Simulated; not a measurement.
# hypothetical MgCo3B: parallel and opposed starts

A self-consistent run ends on one state, which hangs on the start. Several orders of hypothetical MgCo3B are therefore started and their energies compared.

Program: an electronic-structure code. Level of theory: PBE; plane-wave spin-polarised DFT, collinear, default PAW files, relaxation of atoms and cell. Results are calculated unless marked as measured.

## 1. Set-up

It takes space group Pm-3m (No. 221, cubic). Conventional cell: a = 3.777 Å, b = 3.777 Å, c = 3.777 Å, α = 90.00°, β = 90.00°, γ = 90.00°. Mg has 12 Co at 2.67 Å nearest. Co has 2 B at 1.89 Å and 4 Mg at 2.67 Å and 8 Co at 2.67 Å nearest. B has 6 Co at 1.89 Å nearest. invented: MgCo3C (Pm-3m) with B for C. Farther neighbours are not listed.

Coordinates:

```cif
data_structure
_symmetry_space_group_name_H-M 'P 1'
_symmetry_Int_Tables_number 1
_cell_length_a 3.7769
_cell_length_b 3.7769
_cell_length_c 3.7769
_cell_angle_alpha 90.000
_cell_angle_beta 90.000
_cell_angle_gamma 90.000
_cell_volume 53.88
loop_
_atom_site_label
_atom_site_type_symbol
_atom_site_fract_x
_atom_site_fract_y
_atom_site_fract_z
_atom_site_occupancy
Mg1 Mg 0.00000 0.00000 0.00000 1
Co2 Co 0.00000 0.50000 0.50000 1
Co3 Co 0.50000 0.00000 0.50000 1
Co4 Co 0.50000 0.50000 0.00000 1
B5 B 0.50000 0.50000 0.50000 1
```

## 2. Coarse relaxation

Cell and atoms are relaxed together, until forces and stress fall under their thresholds.

input.yaml

```yaml
crystal:
  lattice:
    - [3.776899, 0.0, 0.0]
    - [0.0, 3.776899, 0.0]
    - [0.0, 0.0, 3.776899]
  atoms:
    - { symbol: Mg, position: [0.0, 0.0, 0.0] }
    - { symbol: Co, position: [0.0, 0.5, 0.5], spin: 2.0 }
    - { symbol: Co, position: [0.5, 0.0, 0.5], spin: 2.0 }
    - { symbol: Co, position: [0.5, 0.5, 0.0], spin: 2.0 }
    - { symbol: B, position: [0.5, 0.5, 0.5] }
magnetization:
  spin_polarized: true
kpoints:
  mp_grid: { grid: [6, 6, 6] }
hamiltonian:
  xc: pbe
scf:
  occupations: { method: fermi_dirac, width: 0.1 }
  lower_state_search: "off"
relax:
  adjacent_minimum: "off"
  f_tol: 0.05
  max_steps: 40
  cell: { stress_tol: 0.5 }
```

Launch:

```
$ dft run input.yaml --threads 2 --pin off --max-ram 5120MiB --backend cpu --events-out ev --progress --plain --runs-dir out
```

Numbers of over 12 decimals in the logs are rounded to 6 here.

The log of the run:

```text
Engine: dft, aarch64-unknown-linux-gnu
Pseudopotentials: kind: paw
Pseudopotential: Mg, paw, valence charge 10, recommended cutoff 420 eV (normal), Mg.paw
Pseudopotential: Co, paw, valence charge 17, recommended cutoff 420 eV (normal), Co.paw
Pseudopotential: B, paw, valence charge 3, recommended cutoff 420 eV (normal), B.paw
Functional definition: PBE
  parameter kappa = 0.804
  parameter beta = 0.066725
  exchange = pbe_x(kappa = kappa, mu = beta*pi^2/3)
  correlation = pbe_c(beta = beta)
Crystal: 5 atoms, lattice volume = 53.877 Å³
Basis set: ecut = 420 eV, 1021 PW (Γ), exchange–correlation on 54×54×54 points (8 copies of the dense FFT grid, shifted against one another)
Bands: 42, of which v1, the nominal top of the filled ones, is band 32 counted from 1 (31 counted from 0)
Symmetry: 48 space group operations
Space group: Pm-3m (ITA 221), of the structure as read, at distance tolerance 3.8e-5 Å
Magnetic group: BNS 221.92 (UNI 1594), of the structure as read, at distance tolerance 3.8e-5 Å
k-points: 20 of 216
Non-local potential: Mg, projectors of the file, l = 0: 3, l = 1: 2, l = 2: 1
Non-local potential: Co, projectors of the file, l = 0: 3, l = 1: 2, l = 2: 3, l = 3: 1
Non-local potential: B, projectors of the file, l = 0: 2, l = 1: 2, l = 2: 1
PAW form: soft (Blöchl's): semilocal exchange-correlation on the pseudo side does not see the compensation charge
PAW one-centre angular grid: Mg, 110 points (default); XC on 64 Gauss nodes
PAW one-centre angular grid: Co, 590 points (default); XC on 64 Gauss nodes
PAW one-centre angular grid: B, 110 points (default); XC on 64 Gauss nodes
Initial density: superposition of atomic densities (chi_scale 0.1, normalization cell, long waves kept (reshape's long-wave potential 0.00 eV rms))
Starting moments: Σ|m| = 6 μB on 3 of 5 sites
Initial wavefunctions: pseudopotential atomic-orbital guess
Functional: x = pbe(κ = 0.804, μ = 0.219515), c = pbe(β = 0.066725)
SCF iter   1: F=—  HF=-17459.797264 eV  |F-HF|=—  |Δ(HF+E_count)|=         —  Δρ=9.64e-2 (↑9.64e-2 ↓5.16e-2)  dr2=8.46e0  dr2_m=1.07e0  M=3.962 μB ∫|m|=4.379 μB  β_m=0.30  ethr=3.10e-3  ⟨swp⟩=6.1  Hψ=5793  notcnv=0  defer=4
preconditioner: auto → Kerker (q_TF=auto, 2.808 Å⁻¹)  [metal: Δε(μ)=0.019 eV  Ē_g=8.256 eV  σ=0.100 eV  W_gap=0.05  n_scr=18 (ndim 8)  ℏωp=28.6 eV  f_vac=0.000  D(μ)=5.77/eV (n_scr^D=80)]
spin=Collinear: Kerker preconditioning applied to the charge; magnetization (m = ρ↑ − ρ↓) channel mixes plain (no charge-response kernel on spin).
SCF iter   2: F=—  HF=-17458.771714 eV  |F-HF|=—  |Δ(HF+E_count)|=    1.03e0  Δρ=5.97e-2 (↑5.49e-2 ↓5.97e-2)  dr2=2.36e0  dr2_m=1.38e0  M=3.285 μB ∫|m|=3.843 μB  β_m=0.30  ethr=3.10e-3  ⟨swp⟩=2.1  Hψ=2795  notcnv=0  defer=68
SCF iter   3: F=—  HF=-17458.522386 eV  |F-HF|=—  |Δ(HF+E_count)|=   2.49e-1  Δρ=5.35e-2 (↑5.04e-2 ↓5.35e-2)  dr2=1.05e0  dr2_m=1.22e0  M=2.913 μB ∫|m|=3.559 μB  β_m=0.30  ethr=3.10e-3  ⟨swp⟩=2.0  Hψ=2158  notcnv=0  defer=71
SCF iter   4: F=—  HF=-17458.403694 eV  |F-HF|=—  |Δ(HF+E_count)|=   1.19e-1  Δρ=5.00e-2 (↑4.26e-2 ↓5.00e-2)  dr2=1.40e-1  dr2_m=1.05e0  M=2.603 μB ∫|m|=3.311 μB  β_m=0.30  ethr=1.64e-3  ⟨swp⟩=2.8  Hψ=2725  notcnv=0  defer=72
SCF iter   5: F=—  HF=-17458.433666 eV  |F-HF|=—  |Δ(HF+E_count)|=   3.00e-2  Δρ=4.21e-2 (↑3.78e-2 ↓4.21e-2)  dr2=5.09e-2  dr2_m=7.83e-1  M=2.410 μB ∫|m|=3.138 μB  β_m=0.30  ethr=2.18e-4  ⟨swp⟩=2.1  Hψ=2352  notcnv=0  defer=76
SCF iter   6: F=—  HF=-17458.470582 eV  |F-HF|=—  |Δ(HF+E_count)|=   3.69e-2  Δρ=3.71e-2 (↑3.71e-2 ↓2.82e-2)  dr2=2.77e-2  dr2_m=5.24e-1  M=2.307 μB ∫|m|=3.028 μB  β_m=0.30  ethr=7.95e-5  ⟨swp⟩=2.0  Hψ=2564  notcnv=0  defer=76
[...]
SCF iter  16: F=—  HF=-17458.586707 eV  |F-HF|=—  |Δ(HF+E_count)|=   2.05e-7  Δρ=2.00e-5 (↑2.00e-5 ↓1.33e-5)  dr2=1.97e-7  dr2_m=8.77e-8  M=1.943 μB ∫|m|=2.441 μB  β_m=0.88  ethr=2.55e-9  ⟨swp⟩=2.0  Hψ=2898  notcnv=0  defer=76
SCF iter  17: F=—  HF=-17458.586707 eV  |F-HF|=—  |Δ(HF+E_count)|=   1.13e-7  Δρ=1.80e-5 (↑4.76e-6 ↓1.80e-5)  dr2=1.45e-7  dr2_m=2.48e-8  M=1.943 μB ∫|m|=2.441 μB  β_m=0.94  ethr=1.56e-10  ⟨swp⟩=4.0  Hψ=5016  notcnv=0
SCF iter  18: F=-17458.586707 eV  HF=-17458.586707 eV  |F-HF|=3.02e-10  |Δ(HF+E_count)|=   1.23e-8  Δρ=2.76e-6 (↑6.51e-7 ↓2.76e-6)  dr2=1.33e-9  dr2_m=1.35e-9  M=1.943 μB ∫|m|=2.442 μB  ethr=1.56e-10  ⟨swp⟩=2.4  Hψ=5005  notcnv=0
SCF 1 converged in 18 iterations: F = -17458.586707 eV  dr2 = 1.33e-9
[...]
relax step   1: F+E_penalty+E_count = -17458.58670749 eV  Δ(F+E_penalty+E_count) = +0.000e0 eV  max|allowed force component| = 1.234e-28 eV/Å  Δτ_max = 0.0000 Å  P = +9.175 GPa  Ω = 53.877 Å³  (18 SCF iters, dr2 threshold 1.00e-7 eV, accepted)
[...]
relax step   2: F+E_penalty+E_count = -17458.64070511 eV  Δ(F+E_penalty+E_count) = -5.400e-2 eV  max|allowed force component| = 2.243e-29 eV/Å  Δτ_max = 0.0000 Å  P = +4.489 GPa  Ω = 55.184 Å³  energy of the carried Pulay correction = -1.334e-3 eV  (8 SCF iters, dr2 threshold 5.00e-7 eV, accepted)
[...]
relax step   4: F+E_penalty+E_count = -17458.66207146 eV  Δ(F+E_penalty+E_count) = -3.361e-3 eV  max|allowed force component| = 2.127e-29 eV/Å  Δτ_max = 0.0000 Å  P = +0.421 GPa  Ω = 56.495 Å³  stress off target by 4.21e-1 GPa  SCF on the basis re-selected at this cell (its energy is not comparable with the rows above)  (6 SCF iters)
basis re-selected at this cell: Δ(F+E_penalty+E_count) = -3.361e-3 eV, ΔP = +0.115 GPa vs the last step (what re-selecting the basis moved, of the pressure what is left beyond the Pulay correction that the steps carried, after the strain that the cell walked since its last selection, with what the two solves' SCF thresholds leave and, on support functions, any second-order correction that the steps lacked; it is no m [...]
SCF converged after 6 iterations
Magnetization: 1.9979 μB (32.9990 up, 31.0010 down)
Absolute magnetization: 2.5497 μB (∫|ρ↑−ρ↓|, with the PAW one-centre terms)
Spin contamination: 0.0449 ħ² per cell (⟨S²⟩ above its minimum at these occupations)
Per-site moments (μB) at R_I (Å): [(-0.039351, 1.119215), (0.716203, 0.791404), (0.716203, 0.791404), (0.716203, 0.791404), (-0.064047, 0.791404)]
Free energy (F): -17458.662071 eV
Harris-Foulkes:  -17458.662071 eV  (|F-HF|=6.69e-10)
Internal energy: -17458.493289 eV  (E = F + TS)
E sigma→0 (E₀):  -17458.577680 eV
Entropy (-TS):   -0.168782 eV (-33.756 meV/atom)
Fermi energy:    13.849110 eV
--- Per-component energies (eV) ---
  E_band       = -1201.169178
  E_kinetic    = 1490.562154
  E_local      = -11254.817444  (includes V_loc(G=0)·N_el)
  E_nonlocal   = 1474.239233
  E_hartree    = 4641.207074
  E_xc         = -539.223850
  E_vxc        = -692.533564  (∫ρ·V_xc dr)
  E_paw        = -4918.875271  (= ΣΔE_a)
  E_vpaw       = -1501.033677  (= ΣTr[D̂ρ^β])
  E_aug_tail   = 0.000231  (compensation charges beyond the density's cutoff)
  E_ewald      = -8351.585415
  E_smearing   = -0.168782  (= −TS)
  E_closure    = -0.000000  (closes the sum)
  Σ components = -17458.662071   (vs F -17458.662071, Δ=0.00e0)
--- Forces (eV/Å), atoms counted from 1 ---
  atom   1  Mg    -0.00000000    -0.00000000     0.00000000
  atom   2  Co     0.00000000     0.00000000     0.00000000
  atom   3  Co     0.00000000    -0.00000000     0.00000000
  atom   4  Co    -0.00000000    -0.00000000     0.00000000
  atom   5  B      0.00000000    -0.00000000    -0.00000000
  max |Σ_I F_I| component: 2.59e-29 eV/Å
--- Stress (GPa, compression-positive) ---
        0.421147       0.000000      -0.000000
        0.000000       0.421147      -0.000000
       -0.000000      -0.000000       0.421147
  P = ⅓ Tr σ = 0.4211 GPa (4.211 kbar)
--- Relaxed structure (3 steps of the walk, 3 accepted, 1 SCFs on fresh bases) ---
  F+E_penalty+E_count = -17458.66207146 eV   max|allowed force component| = 2.127e-29 eV/Å   (the final SCF, on the basis selected at the relaxed cell)
  cell:  # Å, volume = 56.4954 Å³
    - [3.837112, 0, 0]
    - [0, 3.837112, 0.0]
    - [0, 0.0, 3.837112]
  atoms:
    - { symbol: Mg, position: [0, 0, 0] }
    - { symbol: Co, position: [0, 0.5, 0.5] }
    - { symbol: Co, position: [0.5, 0, 0.5] }
    - { symbol: Co, position: [0.5, 0.5, 0] }
    - { symbol: B, position: [0.5, 0.5, 0.5] }
```

The job ended after 10 s (2 threads of Arm Neoverse V2, shared host; peak memory 0.37 GiB).

Step by step:

```tsv
step	energy less that of the first step (eV)	largest force component (eV/Å)	pressure (GPa)	volume (Å³)
1	0.0000	0.0000	9.17	53.88
2	-0.0540	0.0000	4.49	55.18
3	-0.0720	0.0000	0.31	56.50
4*	-0.0754	0.0000	0.42	56.50
```

Relaxation steps marked * repeat the geometry before them on a plane-wave basis chosen anew for their cell, so energy and pressure can jump there.

Forces are held to the 48 operations that the run works with; a distortion that breaks them can't arise in this run.

```tsv
conventional cell, symmetrised	before	after	change
a (Å)	3.777	3.837	+1.6 %
b (Å)	3.777	3.837	+1.6 %
c (Å)	3.777	3.837	+1.6 %
volume (Å³/atom)	10.78	11.30	+4.9 %
```

Final coordinates:

```cif
data_structure
_symmetry_space_group_name_H-M 'P 1'
_symmetry_Int_Tables_number 1
_cell_length_a 3.8371
_cell_length_b 3.8371
_cell_length_c 3.8371
_cell_angle_alpha 90.000
_cell_angle_beta 90.000
_cell_angle_gamma 90.000
_cell_volume 56.50
loop_
_atom_site_label
_atom_site_type_symbol
_atom_site_fract_x
_atom_site_fract_y
_atom_site_fract_z
_atom_site_occupancy
Mg1 Mg 0.00000 0.00000 0.00000 1
Co2 Co 0.00000 0.50000 0.50000 1
Co3 Co 0.50000 0.00000 0.50000 1
Co4 Co 0.50000 0.50000 0.00000 1
B5 B 0.50000 0.50000 0.50000 1
```

The relaxation ends with a pressure of 0.42 GPa.

## 3. Relaxation

This relaxation starts from the cell in which the run before ended, with a plane-wave basis chosen for that cell.

input.yaml, the sections that differ from step 2:

```yaml
crystal:
  lattice:
    - [3.83711159, 0.0, 0.0]
    - [0.0, 3.83711159, 0.0]
    - [0.0, 0.0, 3.83711159]
  atoms:
    - { symbol: Mg, position: [0.0, 0.0, 0.0] }
    - { symbol: Co, position: [0.0, 0.5, 0.5], spin: 2.0 }
    - { symbol: Co, position: [0.5, 0.0, 0.5], spin: 2.0 }
    - { symbol: Co, position: [0.5, 0.5, 0.0], spin: 2.0 }
    - { symbol: B, position: [0.5, 0.5, 0.5] }
kpoints:
  mp_grid: { grid: [10, 10, 10] }
relax:
  adjacent_minimum: "off"
  f_tol: 0.01
  max_steps: 60
  cell: {}
# magnetization, hamiltonian, scf: as in step 2
```

The log of the run:

```text
[...]
Crystal: 5 atoms, lattice volume = 56.495 Å³
Basis set: ecut = 420 eV, 1141 PW (Γ), exchange–correlation on 54×54×54 points (8 copies of the dense FFT grid, shifted against one another)
Bands: 42, of which v1, the nominal top of the filled ones, is band 32 counted from 1 (31 counted from 0)
Symmetry: 48 space group operations
[...]
k-points: 56 of 1000
[...]
Starting moments: Σ|m| = 6 μB on 3 of 5 sites
[...]
SCF iter   1: F=—  HF=-17459.760051 eV  |F-HF|=—  |Δ(HF+E_count)|=         —  Δρ=8.60e-2 (↑8.60e-2 ↓4.93e-2)  dr2=7.81e0  dr2_m=8.74e-1  M=4.102 μB ∫|m|=4.528 μB  β_m=0.30  ethr=3.10e-3  ⟨swp⟩=6.1  Hψ=16067  notcnv=0  defer=10
[...]
SCF iter  19: F=-17458.665946 eV  HF=-17458.665946 eV  |F-HF|=1.04e-9  |Δ(HF+E_count)|=   5.19e-9  Δρ=2.49e-6 (↑2.49e-6 ↓1.25e-6)  dr2=3.29e-9  dr2_m=6.70e-10  M=2.021 μB ∫|m|=2.583 μB  ethr=4.25e-11  ⟨swp⟩=1.8  Hψ=13349  notcnv=0
SCF 1 converged in 19 iterations: F = -17458.665946 eV  dr2 = 3.29e-9
[...]
relax step   1: F+E_penalty+E_count = -17458.66594585 eV  Δ(F+E_penalty+E_count) = +0.000e0 eV  max|allowed force component| = 6.331e-28 eV/Å  Δτ_max = 0.0000 Å  P = +0.463 GPa  Ω = 56.495 Å³  (19 SCF iters, dr2 threshold 1.00e-7 eV, accepted)
[...]
relax step   2: F+E_penalty+E_count = -17458.66604259 eV  Δ(F+E_penalty+E_count) = -9.675e-5 eV  max|allowed force component| = 3.513e-29 eV/Å  Δτ_max = 0.0000 Å  P = +0.225 GPa  Ω = 56.576 Å³  energy of the carried Pulay correction = -7.650e-5 eV  (5 SCF iters, dr2 threshold 5.00e-7 eV, accepted)
[...]
relax step   4: F+E_penalty+E_count = -17458.66617309 eV  Δ(F+E_penalty+E_count) = -1.499e-4 eV  max|allowed force component| = 2.587e-29 eV/Å  Δτ_max = 0.0000 Å  P = +0.002 GPa  Ω = 56.653 Å³  stress off target by 1.58e-3 GPa  SCF on the basis re-selected at this cell (its energy is not comparable with the rows above)  (7 SCF iters)
[...]
SCF converged after 7 iterations
Magnetization: 2.0244 μB (33.0122 up, 30.9878 down)
Absolute magnetization: 2.5897 μB (∫|ρ↑−ρ↓|, with the PAW one-centre terms)
[...]
Per-site moments (μB) at R_I (Å): [(-0.040680, 1.120255), (0.727014, 0.792140), (0.727014, 0.792140), (0.727014, 0.792140), (-0.064543, 0.792140)]
Free energy (F): -17458.666173 eV
[...]
Internal energy: -17458.499873 eV  (E = F + TS)
E sigma→0 (E₀):  -17458.583023 eV
Entropy (-TS):   -0.166300 eV (-33.260 meV/atom)
Fermi energy:    13.806947 eV
[...]
--- Stress (GPa, compression-positive) ---
        0.001578       0.000000      -0.000000
        0.000000       0.001578      -0.000000
       -0.000000      -0.000000       0.001578
  P = ⅓ Tr σ = 0.0016 GPa (0.016 kbar)
--- Relaxed structure (3 steps of the walk, 3 accepted, 1 SCFs on fresh bases) ---
[...]
cell:  # Å, volume = 56.6531 Å³
    - [3.840677, 0, 0]
    - [0, 3.840677, 0.0]
    - [0, 0.0, 3.840677]
  atoms:
    - { symbol: Mg, position: [0, 0, 0] }
    - { symbol: Co, position: [0, 0.5, 0.5] }
    - { symbol: Co, position: [0.5, 0, 0.5] }
    - { symbol: Co, position: [0.5, 0.5, 0] }
    - { symbol: B, position: [0.5, 0.5, 0.5] }
```

It took 26 s on 2 threads; peak memory 0.47 GiB; 50 s of CPU time.

Little changed from the start: no atom moved by 0.005 Å and no cell edge by 0.1 %.

## 4. Order 1, typed as ferro +++

The first start has every moment pointing the same way.

input.yaml, the sections that differ from step 3:

```yaml
crystal:
  lattice:
    - [3.8406775, 0.0, 0.0]
    - [0.0, 3.8406775, 0.0]
    - [0.0, 0.0, 3.8406775]
  atoms:
    - { symbol: Mg, position: [0.0, 0.0, 0.0] }
    - { symbol: Co, position: [0.0, 0.5, 0.5], spin: 2.0 }
    - { symbol: Co, position: [0.5, 0.0, 0.5], spin: 2.0 }
    - { symbol: Co, position: [0.5, 0.5, 0.0], spin: 2.0 }
    - { symbol: B, position: [0.5, 0.5, 0.5] }
checkpoint:
  write: ground.run
  compress: false
  write_wavefunctions: false
  write_every: 100000
# magnetization, kpoints, hamiltonian, scf: as in step 3
# relax: removed
```

The log of the run:

```text
[...]
Crystal: 5 atoms, lattice volume = 56.653 Å³
Basis set: ecut = 420 eV, 1141 PW (Γ)
Bands: 42, of which v1, the nominal top of the filled ones, is band 32 counted from 1 (31 counted from 0)
Symmetry: 48 space group operations
[...]
k-points: 56 of 1000
[...]
Starting moments: Σ|m| = 6 μB on 3 of 5 sites
[...]
SCF iter   1: F=—  HF=-17459.754285 eV  |F-HF|=—  |Δ(HF+E_count)|=         —  Δρ=8.53e-2 (↑8.53e-2 ↓4.92e-2)  dr2=7.77e0  dr2_m=8.62e-1  M=4.112 μB ∫|m|=4.538 μB  β_m=0.30  ethr=3.10e-3  ⟨swp⟩=6.1  Hψ=16047  notcnv=0  defer=8
[...]
SCF iter  19: F=-17458.666177 eV  HF=-17458.666177 eV  |F-HF|=3.57e-10  |Δ(HF+E_count)|=   8.68e-9  Δρ=1.94e-6 (↑1.94e-6 ↓1.27e-6)  dr2=1.66e-9  dr2_m=4.24e-10  M=2.024 μB ∫|m|=2.590 μB  ethr=2.63e-11  ⟨swp⟩=1.0  Hψ=11370  notcnv=0
SCF 1 converged in 19 iterations: F = -17458.666177 eV  dr2 = 1.66e-9
[...]
SCF converged after 19 iterations
Magnetization: 2.0244 μB (33.0122 up, 30.9878 down)
Absolute magnetization: 2.5897 μB (∫|ρ↑−ρ↓|, with the PAW one-centre terms)
[...]
Per-site moments (μB) at R_I (Å): [(-0.040676, 1.120255), (0.727008, 0.792140), (0.727008, 0.792140), (0.727008, 0.792140), (-0.064542, 0.792140)]
Free energy (F): -17458.666177 eV
[...]
Internal energy: -17458.499874 eV  (E = F + TS)
E sigma→0 (E₀):  -17458.583026 eV
Entropy (-TS):   -0.166303 eV (-33.261 meV/atom)
Fermi energy:    13.806959 eV
[...]
```

The job ended after 11 s (2 threads; peak memory 0.44 GiB; 22 s of CPU time).

Site moment by atom:

```tsv
atom	site moment (μB)
Mg1	-0.041
Co2	0.727
Co3	0.727
Co4	0.727
B5	-0.065
```

The run ends ferromagnetic, with moments up to 0.727 μB.

## 5. Start 2: antiferro q=(0,1/2,1/2) +−+−+−

Wavevectors q are in fractions of the reciprocal vectors of the first cell as typed.

Now an order with opposed moments, at the same cutoff and smearing.

The cell is doubled to 10 atoms to hold this order.

input.yaml, the sections that differ from step 4:

```yaml
crystal:
  lattice:
    - [3.8406775, 0.0, 0.0]
    - [0.0, 7.681355, 0.0]
    - [0.0, 3.8406775, 3.8406775]
  atoms:
    - { symbol: Mg, position: [0.0, 0.0, 0.0] }
    - { symbol: Mg, position: [0.0, 0.5, 0.0] }
    - { symbol: Co, position: [0.0, 0.0, 0.5], spin: 2.0 }
    - { symbol: Co, position: [0.0, 0.5, 0.5], spin: -2.0 }
    - { symbol: Co, position: [0.5, 0.75, 0.5], spin: 2.0 }
    - { symbol: Co, position: [0.5, 0.25, 0.5], spin: -2.0 }
    - { symbol: Co, position: [0.5, 0.25, 0.0], spin: 2.0 }
    - { symbol: Co, position: [0.5, 0.75, 0.0], spin: -2.0 }
    - { symbol: B, position: [0.5, 0.0, 0.5] }
    - { symbol: B, position: [0.5, 0.5, 0.5] }
kpoints:
  mp_grid: { grid: [10, 5, 10] }
# magnetization, hamiltonian, scf, checkpoint: as in step 4
```

The log of the run:

```text
[...]
Crystal: 10 atoms, lattice volume = 113.306 Å³
Basis set: ecut = 420 eV, 2233 PW (Γ)
Bands: 84, of which v1, the nominal top of the filled ones, is band 64 counted from 1 (63 counted from 0)
Symmetry: 4 space group operations
[...]
k-points: 108 of 500 (time reversal used)
[...]
Starting moments: Σ|m| = 12 μB on 6 of 10 sites
Starting magnetic order: antiferromagnet; a translation exchanges its spin sublattices: spin-degenerate at every k-point
[...]
SCF iter   1: F=—  HF=-34919.468854 eV  |F-HF|=—  |Δ(HF+E_count)|=         —  Δρ=7.37e-2 (↑7.37e-2 ↓7.37e-2)  dr2=1.49e1  dr2_m=2.40e0  M=0.000 μB ∫|m|=8.473 μB  β_m=0.30  ethr=3.10e-3  ⟨swp⟩=5.4  Hψ=28905  notcnv=0  defer=279
[...]
SCF iter  31: F=-34917.165791 eV  HF=-34917.165791 eV  |F-HF|=7.01e-8  |Δ(HF+E_count)|=   6.81e-8  Δρ=5.08e-6 (↑5.08e-6 ↓5.08e-6)  dr2=7.58e-8  dr2_m=2.81e-9  M=0.000 μB ∫|m|=1.816 μB  ethr=7.81e-11  ⟨swp⟩=1.2  Hψ=21030  notcnv=0
SCF 1 converged in 31 iterations: F = -34917.165791 eV  dr2 = 7.58e-8
[...]
SCF converged after 31 iterations
Magnetization: 0.0000 μB (64.0000 up, 64.0000 down)
Absolute magnetization: 1.8542 μB (∫|ρ↑−ρ↓|, with the PAW one-centre terms)
[...]
Per-site moments (μB) at R_I (Å): [(-2.306761551101275e-8, 1.120255), (2.3067615517263958e-8, 1.120255), (0.742920, 0.792140), (-0.742920, 0.792140), (-5.97486851702566e-5, 0.792140), (5.97486851702778e-5, 0.792140), (-5.974868517042957e-5, 0.792140), (5.974868517043019e-5, 0.792140), (-0.010440, 0.792140), (0.010440, 0.792140)]
Free energy (F): -34917.165791 eV
[...]
Internal energy: -34916.758511 eV  (E = F + TS)
E sigma→0 (E₀):  -34916.962151 eV
Entropy (-TS):   -0.407279 eV (-40.728 meV/atom)
Fermi energy:    13.700958 eV
[...]
```

The job ended after 2.4 min (2 threads; peak memory 1.2 GiB).

Site moment by atom:

```tsv
atom	site moment (μB)
Mg1	0.000
Mg2	0.000
Co3	0.743
Co4	-0.743
Co5	0.000
Co6	0.000
Co7	0.000
Co8	0.000
B9	-0.010
B10	0.010
```

The run ends antiferromagnetic, with moments up to 0.743 μB; some typed moments fell under 0.15 μB, 16.7 meV an atom above the first run in free energy.

(Continued in part 2 of 2.)

[Logs and program files are shortened in this print: banners, set-up blocks, solver, clock and traceback lines can be left out without a mark of their own.]

[Logs are printed without paths, hosts, clocks, repeated set-up lines and the standing remarks that a program may print on its own settings, such as how far it seeks lower states.]

[Hosts, paths, dates, database ids (printed as entryN), source tags and the programs' standing remarks are cut or masked in the printed files.]

[Where a cell is said to come from a database of computed structures, the database is the Materials Project.]
